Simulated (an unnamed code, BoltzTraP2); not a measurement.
# Band extrema and thermoelectric coefficients of SrO, part 2 of 2

How do electrons and holes move in SrO? Find the band edges, their curvature and the transport coefficients against doping.

unnamed code; DFT LDA, scalar-relativistic, plane waves, PAW.

So far, gap on the ground-state mesh (eV): step 2 (a first look on a coarse mesh) 2.46; step 3 (relaxing cell and atoms, k-mesh 9×9×6, smearing width 0.02 eV) 2.64; step 6 (k-mesh 9×9×6, smearing width 0.01 eV, other band count) 2.64.

## 8. The same bands in BoltzTraP2

BoltzTraP2 reads the same dense bands, as an independent check.

This step: DFT LDA, scalar-relativistic, plane waves, PAW; rigid bands, constant relaxation time (BoltzTraP2 26.3.1).

Command:

```sh
> btp2 -vv -n 2 interpolate -m 10 -e -0.12 -E 0.12 boltztrap.boltztrap
> btp2 -vv -n 2 integrate interpolation.bt2 300:801:250
```

The job ended after 4.5 s (2 threads of Intel Xeon 6975P-C (Granite Rapids), shared host; peak memory 0.53 GiB; 5.6 s of CPU time).

Resolved: 1.6 or more steps of the interpolation mesh to the thermal or Fermi wavevector, and some 400 points in the thermal shell; interpolated between the rows of .condtens and .halltens to the stated doping; y agrees with x. Transport, by row:

```tsv
T (K)	doping (cm^-3, + holes)	mu - E_VBM (eV)	S x (uV/K)	S z (uV/K)	sigma/tau x (1/(Ω m s))	sigma/tau z (1/(Ω m s))	kappa_e/tau x (W/(m K s))	kappa_e/tau z (W/(m K s))	R_H xyz, B along z (cm³/C)	resolved by the mesh
300	-1.00e21	3.409	-16.3	-15.4	5.98e19	3.77e19	4.29e14	2.73e14	-0.00622	yes
300	-3.00e20	3.014	-25.1	-25.1	2.06e19	1.31e19	1.49e14	9.62e13	-0.0209	yes
300	-1.00e20	2.825	-55.2	-54.1	7.35e18	5.14e18	5.19e13	3.51e13	-0.0627	yes
300	-3.00e19	2.717	-112.1	-110.8	2.30e18	1.65e18	1.46e13	1.01e13	-0.206	no
300	-1.00e19	2.663	-189.2	-188	7.78e17	5.56e17	4.49e12	3.21e12	-0.617	yes
300	-1.00e18	2.591	-378.3	-373.4	7.68e16	5.59e16	4.30e11	3.21e11	-6.29	yes
300	1.00e18	0.1177	668.4	618	9.39e15	5.81e16	6.03e10	3.58e11	7.59	yes
300	1.00e19	0.0575	470.8	421.5	9.42e16	5.76e17	6.05e11	3.57e12	0.759	yes
300	3.00e19	0.0278	377.7	330.6	2.85e17	1.70e18	1.81e12	1.06e13	0.253	yes
300	1.00e20	-0.0076	278.4	237.4	9.71e17	5.40e18	6.04e12	3.40e13	0.0757	yes
300	3.00e20	-0.0464	192.8	164.3	3.00e18	1.47e19	1.84e13	9.63e13	0.025	yes
300	1.00e21	-0.1055	113.2	103.4	9.92e18	4.15e19	6.32e13	2.99e14	0.00727	yes
550	-1.00e21	3.404	-26.8	-26.5	5.91e19	3.74e19	8.03e14	5.09e14	-0.00627	yes
550	-3.00e20	3.009	-51.8	-49.3	2.05e19	1.31e19	2.64e14	1.71e14	-0.0209	yes
550	-1.00e20	2.815	-98.8	-94	7.31e18	5.02e18	8.72e13	5.81e13	-0.0624	yes
550	-3.00e19	2.696	-175.4	-171.9	2.26e18	1.59e18	2.47e13	1.68e13	-0.207	yes
550	-1.00e19	2.625	-261.1	-257.9	7.61e17	5.38e17	7.92e12	5.43e12	-0.621	yes
550	-1.00e18	2.507	-455.4	-451.9	7.62e16	5.42e16	7.74e11	5.35e11	-6.22	yes
550	1.00e18	0.2783	762.6	745.7	8.93e15	4.32e16	9.62e10	5.55e11	7.47	yes
550	1.00e19	0.1689	564.6	547.9	8.92e16	4.32e17	9.68e11	5.57e12	0.747	yes
550	3.00e19	0.1162	470.4	454.4	2.68e17	1.29e18	2.91e12	1.67e13	0.249	yes
550	1.00e20	0.0571	368.2	354.5	8.90e17	4.22e18	9.68e12	5.49e13	0.0746	yes
550	3.00e20	-3.00e-4	277.7	269.5	2.64e18	1.22e19	2.90e13	1.60e14	0.0248	yes
550	1.00e21	-0.0731	187.3	191.2	8.39e18	3.69e19	9.50e13	4.97e14	0.00733	yes
800	-1.00e21	3.392	-42.1	-42.4	5.86e19	3.71e19	1.21e15	7.72e14	-0.00629	yes
800	-3.00e20	3.001	-74.6	-71.7	2.04e19	1.30e19	3.66e14	2.39e14	-0.0209	yes
800	-1.00e20	2.799	-133.5	-127.8	7.22e18	4.88e18	1.19e14	7.86e13	-0.0624	yes
800	-3.00e19	2.664	-219.9	-214.7	2.22e18	1.54e18	3.43e13	2.28e13	-0.208	yes
800	-1.00e19	2.573	-309	-304	7.45e17	5.19e17	1.12e13	7.48e12	-0.622	yes
800	-1.00e18	2.407	-504.9	-499.9	7.48e16	5.22e16	1.11e12	7.41e11	-6.23	yes
800	1.00e18	0.4688	834.3	833.7	7.27e15	3.41e16	1.13e11	5.83e11	7.19	yes
800	1.00e19	0.3099	636.1	635.6	7.26e16	3.40e17	1.14e12	5.84e12	0.719	yes
800	3.00e19	0.2339	541.7	541.4	2.18e17	1.02e18	3.41e12	1.75e13	0.239	yes
800	1.00e20	0.1499	438.9	439.3	7.22e17	3.37e18	1.13e13	5.78e13	0.0716	yes
800	3.00e20	0.0713	346.9	349.1	2.14e18	9.92e18	3.36e13	1.69e14	0.0237	yes
800	1.00e21	-0.0204	251.9	258.1	6.79e18	3.13e19	1.08e14	5.23e14	0.00688	yes
```

Where its mesh resolves the carriers it lies within 4 µV/K of the own sums, in the mean over directions.

## 9. Another input tried

In this try the input is made faulty on purpose, to show what that does.

An input tried on the way.

This step: DFT LDA, scalar-relativistic, plane waves, PAW (unnamed code).

File input.yaml:

```yaml
crystal:
  lattice:
    - [4.1891878002, 0.0, 0.0]
    - [-2.0945939001, 3.6279430562, 0.0]
    - [0.0, 0.0, 5.0495273071]
  atoms:
    - { symbol: Sr, position: [0.3333333333, 0.6666666667, 0.9375] }
    - { symbol: Sr, position: [0.6666666667, 0.3333333333, 0.4375] }
    - { symbol: O, position: [0.3333333333, 0.6666666667, 0.4375] }
    - { symbol: O, position: [0.6666666667, 0.3333333333, 0.9375] }
kpoints:
  mp_grid: { grid: [10, 10, 6] }
hamiltonian:
  xc: lda
scf:
  occupations: { method: fixed }
output:
  forces: true
  stress: true
  eigenvalues: true
phonons:
  electrical_resistivity: { temperatures: [300] }
  qmesh: [2, 2, 2]
```

Command:

```sh
> dft run input.yaml --threads 2 --pin off --max-ram 5120MiB --backend cpu --events-out ev --progress --plain --runs-dir out
```

Run time: 0.01 s. Hardware: 2 threads; peak memory 0.25 GiB.

The input was rejected at the start.

The program's message: “Error: phonons.electrical_resistivity with scf.occupations: <method: fixed | width below 1e-15 eV> — under fixed occupations no state is partly filled, and the resistivity is of the states about the F …”

The fault put into the input: a metal's resistivity asked of a crystal with a gap.

## 10. What came out

| Property | Result |
| --- | --- |
| gap | 2.637 eV, direct |
| valence-band maximum | Γ |
| conduction-band minimum | Γ |
| electron masses (mₑ) | 0.355, 0.355, 0.474 |
| hole masses (mₑ) | 0.314, 3.92, 3.92 |
| Seebeck coefficient at 300 K, n-type 1e19 cm⁻³ (x, y, z) | -188, -188, -187 µV/K |
| Seebeck coefficient at 300 K, p-type 1e19 cm⁻³ (x, y, z) | 472, 472, 423 µV/K |

SrO has a direct gap of 2.64 eV at this level, from Γ to Γ, with conductivity masses of 0.39 mₑ (from the curvature) for electrons and 0.81 mₑ for holes. At 1e20 cm⁻³ and 300 K the power factor over τ is larger for holes, by a factor of 7.4; equal relaxation times are assumed, which favours heavy bands. BoltzTraP2 and the finer own interpolation differ by 1 µV/K in the median over 11 shared points, 3 at most. Between 1e17 and 1e18 cm⁻³ the Seebeck coefficient of holes falls by 198 µV/K, the (k/e) ln 10 = 198 µV/K a decade of a non-degenerate gas. Semilocal functionals usually give gaps that are too small, and light masses that are too light along with them. Spin–orbit coupling is left out, which can shift and split bands of the heavier elements. Heavy hole masses rest on level differences of a few meV, which the changing plane-wave count disturbs at this cutoff; they can be off by a quarter. The relaxation ended in space group P6_3/mmc.

[Launcher and loader lines and one remark on files are left out of these logs.]

[Logs are printed without paths, hosts, clocks, repeated set-up lines and the standing remarks that a program may print on its own settings, such as how far it seeks lower states.]

[Hosts, paths, dates, database ids (printed as entryN), source tags and the programs' standing remarks are cut or masked in the printed files.]
